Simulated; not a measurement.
**From PBE to G0W0: SnS (Pnma)**

How far does one-shot GW move the PBE gap of SnS (Pnma)?

Program: an electronic-structure code. Level of theory: PBE, then G0W0 on it, plane waves, PAW. Results are calculated unless marked as measured.

**Experimental background.**

- Gap 1.16 eV: fundamental indirect gap E0 (VBM on Gamma-X to CBM on Gamma-Y); x-polarised optical absorption, Tauc plot; 20 K; bulk crystal (exfoliated Bridgman single crystal, intrinsic p-type) (“Linear dichroism of the optical properties of SnS and SnSe van der Waals crystals”, 2024, arxiv:2409.17412).

- Gap 1.39 eV: fundamental direct gap E0 on the Gamma-X line (zigzag direction), approximate; spectroscopic ellipsometry; 27 K; bulk crystal (single crystal, temperature-gradient growth) (“Anisotropic Behavior of Excitons in Single Crystal alpha-SnS”, 2020, arxiv:2007.03449).

- Gap 1.09 eV: fundamental indirect gap at room temperature; optical absorption; 300 K; bulk crystal (exfoliated Bridgman single crystal) (“Linear dichroism of the optical properties of SnS and SnSe van der Waals crystals”, 2024, arxiv:2409.17412).

- Gap 1.48 eV: direct optical gap for light polarized along armchair (y), Gamma-Y valley, Tauc plot; polarized reflection/transmission, direct Tauc plot; 300 K; bulk crystal (“Accessing valley degree of freedom in bulk Tin(II) sulfide at room temperature”, 2018, pmc:5899090).

- Gap 1.07 eV: experimental band gap of bulk SnS, quoted; ceramic (bulk SnS from earlier work) (quoted in “Enhanced Thermoelectric Performance of Tin(II) Sulfide Thin Films Prepared by Aerosol Assisted Chemical Vapor Deposition”, 2023, pmc:10131136).

This is a selection; 5 further reports are not listed.

Most raw output is cut from this account.

## 1. The starting structure

It takes space group Pnma (No. 62, orthorhombic). The conventional cell has a = 11.200 Å, b = 3.987 Å, c = 4.334 Å, α = 90.00°, β = 90.00°, γ = 90.00°. Sn has 3 S at 2.63 to 2.67 Å nearest. S has 3 Sn at 2.63 to 2.67 Å nearest. Farther neighbours and most contacts between anions are not listed.

As a file:

```cif
data_structure
_symmetry_space_group_name_H-M 'P 1'
_symmetry_Int_Tables_number 1
_cell_length_a 11.2000
_cell_length_b 3.9870
_cell_length_c 4.3340
_cell_angle_alpha 90.000
_cell_angle_beta 90.000
_cell_angle_gamma 90.000
_cell_volume 193.53
loop_
_atom_site_label
_atom_site_type_symbol
_atom_site_fract_x
_atom_site_fract_y
_atom_site_fract_z
_atom_site_occupancy
Sn1 Sn 0.11940 0.25000 0.11980 1
Sn2 Sn 0.38060 0.75000 0.61980 1
Sn3 Sn 0.61940 0.25000 0.38020 1
Sn4 Sn 0.88060 0.75000 0.88020 1
S5 S 0.85080 0.25000 0.47930 1
S6 S 0.64920 0.75000 0.97930 1
S7 S 0.35080 0.25000 0.02070 1
S8 S 0.14920 0.75000 0.52070 1
```

The cell and positions come from the Crystallography Open Database and are kept as given unless a step says otherwise. The default PAW set here is soft_2. Its files were made with PBE.

## 2. The PBE band structure

The cheap functional maps the bands first; the places of the edges decide which points the dearer methods must see.

This step: DFT, PBE, plane waves, PAW.

The input, input.yaml:

```yaml
crystal:
  lattice:
    - [11.2, 0.0, 0.0]
    - [0.0, 3.987, 0.0]
    - [0.0, 0.0, 4.334]
  atoms:
    - { symbol: Sn, position: [0.1194, 0.25, 0.1198] }
    - { symbol: Sn, position: [0.3806, 0.75, 0.6198] }
    - { symbol: Sn, position: [0.6194, 0.25, 0.3802] }
    - { symbol: Sn, position: [0.8806, 0.75, 0.8802] }
    - { symbol: S, position: [0.8508, 0.25, 0.4793] }
    - { symbol: S, position: [0.6492, 0.75, 0.9793] }
    - { symbol: S, position: [0.3508, 0.25, 0.0207] }
    - { symbol: S, position: [0.1492, 0.75, 0.5207] }
kpoints:
  mp_grid: { grid: [2, 6, 6] }
  band_path:
    path:
      - [[0.0, 0.0, 0.0], [0.5, 0.0, 0.0], [0.5, 0.5, 0.0], [0.0, 0.5, 0.0], [0.0, 0.0, 0.0], [0.0, 0.0, 0.5], [0.5, 0.0, 0.5], [0.5, 0.5, 0.5], [0.0, 0.5, 0.5], [0.0, 0.0, 0.5]]
      - [[0.5, 0.0, 0.0], [0.5, 0.0, 0.5]]
      - [[0.0, 0.5, 0.0], [0.0, 0.5, 0.5]]
      - [[0.5, 0.5, 0.0], [0.5, 0.5, 0.5]]
    npoints: 10
hamiltonian:
  xc: pbe
scf:
  occupations: { method: fermi_dirac, width: 0.02 }
  n_extra_bands: 6
output:
  eigenvalues: true
  write_density: true
  write_potential: true
  elf: true
  volumetric_format: npy
```

Command:

```sh
> dft run input.yaml --threads 2 --pin off --max-ram 92160MiB --backend cuda --events-out ev --progress --plain --runs-dir out --devices 1 --max-vram 13GiB  # rebuilt from the run's record
```

The job ended after 11 s (1 × NVIDIA H100 80GB HBM3 (shared by 6 runs) with 2 threads of AMD EPYC 7R13 (Zen 3), shared host; peak memory 1 GiB; 4.8 s of CPU time).

Numbers from this step:

- filled bands: 40
- gap: 0.7719 eV
- valence top at: k = (0.000, 0.000, 0.450)
- conduction bottom at: k = (0.000, 0.333, 0.000)
- least direct gap: 0.9329 eV

The gap is indirect, with the least direct gap 0.16 eV higher.

The electronic bands at the labelled points (eV, zero at the top of the highest nominally filled band):

| point | band 37 | band 38 | band 39 | band 40 | band 41 | band 42 | band 43 | band 44 |
| --- | --- | --- | --- | --- | --- | --- | --- | --- |
| Γ | -1.93 | -1.21 | -0.82 | -0.56 | 0.92 | 2.91 | 2.95 | 3.02 |
| halfway | -1.99 | -1.76 | -0.75 | -0.57 | 1.61 | 2.72 | 2.79 | 3.13 |
| X | -2.15 | -2.15 | -0.65 | -0.65 | 2.63 | 2.63 | 2.69 | 2.69 |
| halfway | -1.67 | -1.67 | -0.55 | -0.55 | 1.78 | 1.78 | 2.73 | 2.73 |
| S | -1.11 | -1.11 | -1.11 | -1.11 | 1.63 | 1.63 | 1.63 | 1.63 |
| halfway | -1.11 | -1.11 | -1.01 | -1.01 | 1.38 | 1.38 | 1.72 | 1.72 |
| Y | -1.04 | -1.04 | -0.95 | -0.95 | 1.25 | 1.25 | 1.65 | 1.65 |
| halfway | -1.76 | -0.86 | -0.80 | -0.27 | 1.15 | 1.41 | 2.52 | 2.63 |
| Γ | -1.93 | -1.21 | -0.82 | -0.56 | 0.92 | 2.91 | 2.95 | 3.02 |
| halfway | -1.37 | -1.17 | -0.59 | -0.30 | 1.38 | 1.48 | 2.46 | 2.59 |
| Z | -0.99 | -0.99 | -0.11 | -0.11 | 1.49 | 1.49 | 1.97 | 1.97 |
| halfway | -0.87 | -0.87 | -0.08 | -0.08 | 1.44 | 1.44 | 1.97 | 1.97 |
| U | -0.79 | -0.79 | -0.07 | -0.07 | 1.44 | 1.44 | 1.92 | 1.92 |
| halfway | -1.73 | -1.73 | -1.29 | -1.29 | 2.48 | 2.48 | 3.16 | 3.16 |
| R | -1.68 | -1.68 | -1.68 | -1.68 | 2.62 | 2.62 | 2.62 | 2.62 |
| halfway | -2.13 | -2.13 | -1.49 | -1.49 | 2.66 | 2.66 | 2.84 | 2.84 |
| T | -2.43 | -2.43 | -1.49 | -1.49 | 2.79 | 2.79 | 2.97 | 2.97 |
| halfway | -1.59 | -1.59 | -0.94 | -0.94 | 1.62 | 1.62 | 3.14 | 3.14 |
| Z | -0.99 | -0.99 | -0.11 | -0.11 | 1.49 | 1.49 | 1.97 | 1.97 |
| jump to X | -2.15 | -2.15 | -0.65 | -0.65 | 2.63 | 2.63 | 2.69 | 2.69 |
| halfway | -1.19 | -1.19 | -0.76 | -0.76 | 2.02 | 2.02 | 2.83 | 2.83 |
| U | -0.79 | -0.79 | -0.07 | -0.07 | 1.44 | 1.44 | 1.92 | 1.92 |
| jump to Y | -1.04 | -1.04 | -0.95 | -0.95 | 1.25 | 1.25 | 1.65 | 1.65 |
| halfway | -2.23 | -2.23 | -0.95 | -0.95 | 1.41 | 1.41 | 2.92 | 2.92 |
| T | -2.43 | -2.43 | -1.49 | -1.49 | 2.79 | 2.79 | 2.97 | 2.97 |
| jump to S | -1.11 | -1.11 | -1.11 | -1.11 | 1.63 | 1.63 | 1.63 | 1.63 |

ELF in the ac plane at fractional y = 0.250, with atoms of Sn and S within 0.2 Å of it. It is the smooth field of the valence electrons, not physical close to the nuclei.

Values, 7 rows by 16 columns, each cell a mean:
```
0.48 0.43 0.34 0.31 0.74 0.60 0.74 0.52 0.05 0.04 0.05 0.03 0.05 0.11 0.09 0.10
0.15 0.29 0.19 0.10 0.42 0.68 0.55 0.17 0.10 0.21 0.14 0.08 0.34 0.59 0.46 0.13
0.04 0.04 0.05 0.03 0.07 0.17 0.12 0.09 0.44 0.45 0.34 0.28 0.71 0.69 0.76 0.46
0.08 0.11 0.12 0.06 0.04 0.06 0.06 0.17 0.49 0.20 0.15 0.33 0.80 0.25 0.64 0.65
0.21 0.28 0.25 0.16 0.26 0.50 0.39 0.18 0.40 0.12 0.07 0.27 0.73 0.76 0.85 0.47
0.38 0.14 0.10 0.26 0.68 0.82 0.85 0.41 0.24 0.29 0.25 0.18 0.34 0.62 0.51 0.19
0.47 0.15 0.10 0.32 0.80 0.28 0.67 0.64 0.10 0.15 0.14 0.08 0.05 0.09 0.07 0.18
```
Columns run along a (11.2 Å), rows up along c (4.3 Å). Atoms in or near the plane, at fractional coordinates: Sn at (0.12, 0.12), Sn at (0.62, 0.38), S at (0.85, 0.48), S at (0.35, 0.02).

Electrostatic potential energy in the ac plane at fractional y = 0.250, with atoms of Sn and S within 0.2 Å of it. With pseudopotentials it is smooth inside the atoms' cores, unlike the true potential.

Ten even steps from '0' (-27 eV) to '9' (19 eV), each cell a mean:
```
76433467730003788888888888888888
87766678763236788888888888888888
88877788877777888888888888777888
88888888888888888877777887655788
88888888888888888754456774101478
88888888888888887545644762010268
88777778888888887469974662010278
77544567888888886469984675101578
75455457777778887547854677656788
74599646763236787644446788878888
64799846630003788776667888888888
74488546620202688887778888888888
```
Columns run along a (11.2 Å; values clipped at the 3rd and 97th percentile), rows up along c (4.3 Å). Atoms in or near the plane, at fractional coordinates: Sn at (0.12, 0.12), Sn at (0.62, 0.38), S at (0.85, 0.48), S at (0.35, 0.02).

## 3. G0W0 on the 2×4×4 mesh

G0W0 replaces the xc potential by the self-energy, built once from these orbitals. Only a window of levels is corrected, while the sums run over the empty bands that the input names.

This step: G0W0 on PBE, plane waves, PAW.

input.yaml, the sections that differ from step 2:

```yaml
kpoints:
  mp_grid: { grid: [2, 4, 4] }
scf:
  occupations: { method: fixed }
gw:
  n_empty_bands: 1061
  ecut_chi: 180.0
  qp_bands: [v2, c2]
  qp_kpoints: band_edges
  screening: { model: contour_deformation }
# crystal, hamiltonian: as in step 2
# output: removed
```

Wall time 55 s (1 × NVIDIA H100 80GB HBM3 (shared by 6 runs) with 2 threads); peak memory 5.4 GiB; 78 s of CPU time.

This step gave:

```yaml
bands_summed: 1101
rpa_eps_infinity_on_this_mesh_eigenvalues: 12.51, 13.14, 17.36
plane_waves_in_the_screening_matrix: 1065
q_points_in_the_mesh: 32
g0w0_gap_on_the_mesh: 1.369 eV
k_of_the_valence_top: -0.5, 0, -0.5
k_of_the_conduction_bottom: 0, 0, 0
starting_gap_on_the_mesh: 0.9894 eV
z_at_the_valence_top: 0.7560
z_at_the_conduction_bottom: 0.7771
least_direct_g0w0_gap_on_the_computed_points: 1.820 eV
```

The gap on the mesh goes from 0.99 eV to 1.37 eV, a correction of +0.38 eV. Between the two edge states, bare exchange in place of the xc potential would open the gap by 4.16 eV, and correlation takes back 3.78 eV. The start differs from the 0.77 eV found before because this mesh misses an edge.

Limits: finite bands, cutoff and mesh; no spin-orbit coupling; coarse k mesh. v1 is the top filled band, c1 the lowest empty one. The levels before and after the correction (eV, zero at the valence-band top of each column):

|  | conduction bottom | valence top |
| --- | --- | --- |
| Kohn-Sham | 0.99 | 0.00 |
| G0W0 | 1.37 | 0.00 |

|  | level | occupation | energy (eV) |
| --- | --- | --- | --- |
| Kohn-Sham | Γ v2 | 2 | -0.750 |
| Kohn-Sham | Γ v1 | 2 | -0.488 |
| Kohn-Sham | Γ c1 | 0 | 0.989 |
| Kohn-Sham | Γ c2 | 0 | 2.978 |
| Kohn-Sham | (-0.5 0 -0.5) v2-v1 | 2 | 0.000 |
| Kohn-Sham | (-0.5 0 -0.5) c1-c2 | 0 | 1.513 |
| G0W0 | Γ v2 | 2 | -0.824 |
| G0W0 | Γ v1 | 2 | -0.532 |
| G0W0 | Γ c1 | 0 | 1.369 |
| G0W0 | Γ c2 | 0 | 3.371 |
| G0W0 | (-0.5 0 -0.5) v2-v1 | 2 | 0.000 |
| G0W0 | (-0.5 0 -0.5) c1-c2 | 0 | 1.904 |

Mean over the mesh in bins of 0.25 1/Å. Static inverse dielectric function, diagonal against length of q+G:

length of q+G (Å⁻¹), static inverse dielectric function, diagonal and a bar from the least value:
```
     0.32      0.109 
     0.53      0.160 ##
     0.79      0.234 ####
     1.26      0.380 #########
     1.51      0.458 ############
     1.75      0.527 ##############
     2.00      0.590 ################
     2.50      0.706 ####################
     2.76      0.752 ######################
     3.00      0.790 #######################
     3.25      0.823 ########################
     3.75      0.878 ##########################
     4.01      0.900 ###########################
     4.26      0.918 ############################
     4.50      0.932 ############################
     5.00      0.953 #############################
     5.25      0.961 #############################
     5.50      0.967 #############################
     5.75      0.973 #############################
     6.25      0.982 ##############################
     6.50      0.985 ##############################
     6.75      0.988 ##############################
```

The parts of the quasiparticle energy at the two band edges (eV; QP = start + Σx + Σc − Vxc):

| run | edge | start | Σx | Σc | Vxc | Z | QP |
| --- | --- | --- | --- | --- | --- | --- | --- |
| G0W0 | valence top | 8.23 | -16.10 | 0.19 | -15.43 | 0.76 | 7.76 |
| G0W0 | conduction bottom | 9.22 | -8.23 | -3.59 | -11.73 | 0.78 | 9.12 |

## 4. What spin-orbit coupling does to the gap

The many-body steps leave out spin-orbit coupling, so its effect is taken from a two-component run, with twice the bands.

This step: DFT, PBE with spin-orbit coupling, plane waves, PAW.

input.yaml, the sections that differ from step 3:

```yaml
kpoints:
  mp_grid: { grid: [2, 6, 6] }
  band_path:
    path:
      - [0.0, 0.0, 0.0]
      - [0.5, 0.0, 0.0]
      - [0.5, 0.5, 0.0]
      - [0.0, 0.5, 0.0]
      - [0.0, 0.0, 0.5]
      - [0.5, 0.0, 0.5]
      - [0.5, 0.5, 0.5]
      - [0.0, 0.5, 0.5]
      - [0.0, 0.0, 0.45]
      - [0.0, 0.3333333333, 0.0]
      - [0.0, 0.3, 0.0]
    npoints: 1
scf:
  occupations: { method: fermi_dirac, width: 0.02 }
  n_extra_bands: 12
magnetization:
  noncollinear: true
  spin_orbit: true
output:
  eigenvalues: true
# crystal, hamiltonian: as in step 3
# gw: removed
```

Wall time 13 s (1 × NVIDIA H100 80GB HBM3 (shared by 6 runs) with 2 threads); peak memory 1.1 GiB; 18 s of CPU time.

Numbers from this step:

| Item | Value |
| --- | --- |
| gap | 0.7539 eV |
| valence top at | k = (0.000, 0.000, 0.450) |
| conduction bottom at | k = (0.000, 0.333, 0.000) |
| least direct gap | 0.9088 eV |

The gap stands −0.02 eV against PBE.

With spin-orbit coupling the PBE gap goes from 0.772 eV to 0.754 eV, a change of −0.018 eV, read at the same corners and edge points and on the mesh. Added to the G0W0 gap, 1.369 eV, it gives 1.351 eV.

## 5. Results

- PBE gap: 0.77 eV, indirect
- G0W0 gap on the mesh: 1.37 eV, from k = (-0.500, 0.000, -0.500) to k = Γ
- with the spin-orbit change: 1.35 eV
- GW settings: 2×4×4 mesh, 1061 empty bands, screening to 180 eV
- known limits: not at the basis limit; coarse k mesh

What this shows: The starting gap on the GW mesh lies 0.22 eV above that of the first step, which used other files or more points, so the gap over the zone is lower by roughly that much. The correction moves the gap on the mesh from 0.99 eV to 1.37 eV (+0.38 eV): the valence edge shifts by −0.48 eV and the conduction edge by −0.10 eV on the run's own scale. Z is 0.76 and 0.78 at the edges, as usual for well-defined quasiparticles. The GW step took 55 s, about 4.9 times the 11 s of the PBE step. The run is at finite bands, cutoff and mesh; with a second rung (533 bands and 108 eV gave 1.28 eV, 1101 bands and 180 eV 1.37 eV), a line in one over the bands estimates the limit at 1.45 eV on this mesh. Against experiment, by G0W0@PBE with the spin-orbit change: the gap of 1.35 eV lies +0.19 eV from the measured 1.16 eV (indirect, 20 K, 2024); the gap of 1.35 eV lies +0.26 eV from the measured 1.09 eV (indirect, 300 K, 2024); the gap of 1.35 eV lies +0.28 eV from the measured 1.07 eV (kind not stated, quoted 2023). The step to the limit would move the fundamental gap by +0.08 eV. The calculation has static nuclei and no excitons; a measured gap holds zero-point and thermal motion, which mostly lowers it. The 2×4×4 mesh is coarse for this cell (its supercell is 16 Å along the shortest edge). The RPA ε∞ on it, from the PBE start, is 12.51, 13.14 and 17.36; such meshes misread the long-range screening, most where the gap is narrow.

[Paths, hosts, dates, memory and timing lines, banners, echoed tables and standing remarks are left out of the program output.]

[Logs are printed without paths, hosts, clocks, repeated set-up lines and the standing remarks that a program may print on its own settings, such as how far it seeks lower states.]

[Runs of the session that timed out or met a known fault of the program may be left out.]

[Cells called generated may have been cut or substituted from an entry of the Crystallography Open Database or the Materials Project.]

[Hosts, paths, dates, database ids (printed as entryN), source tags and the programs' standing remarks are cut or masked in the printed files.]
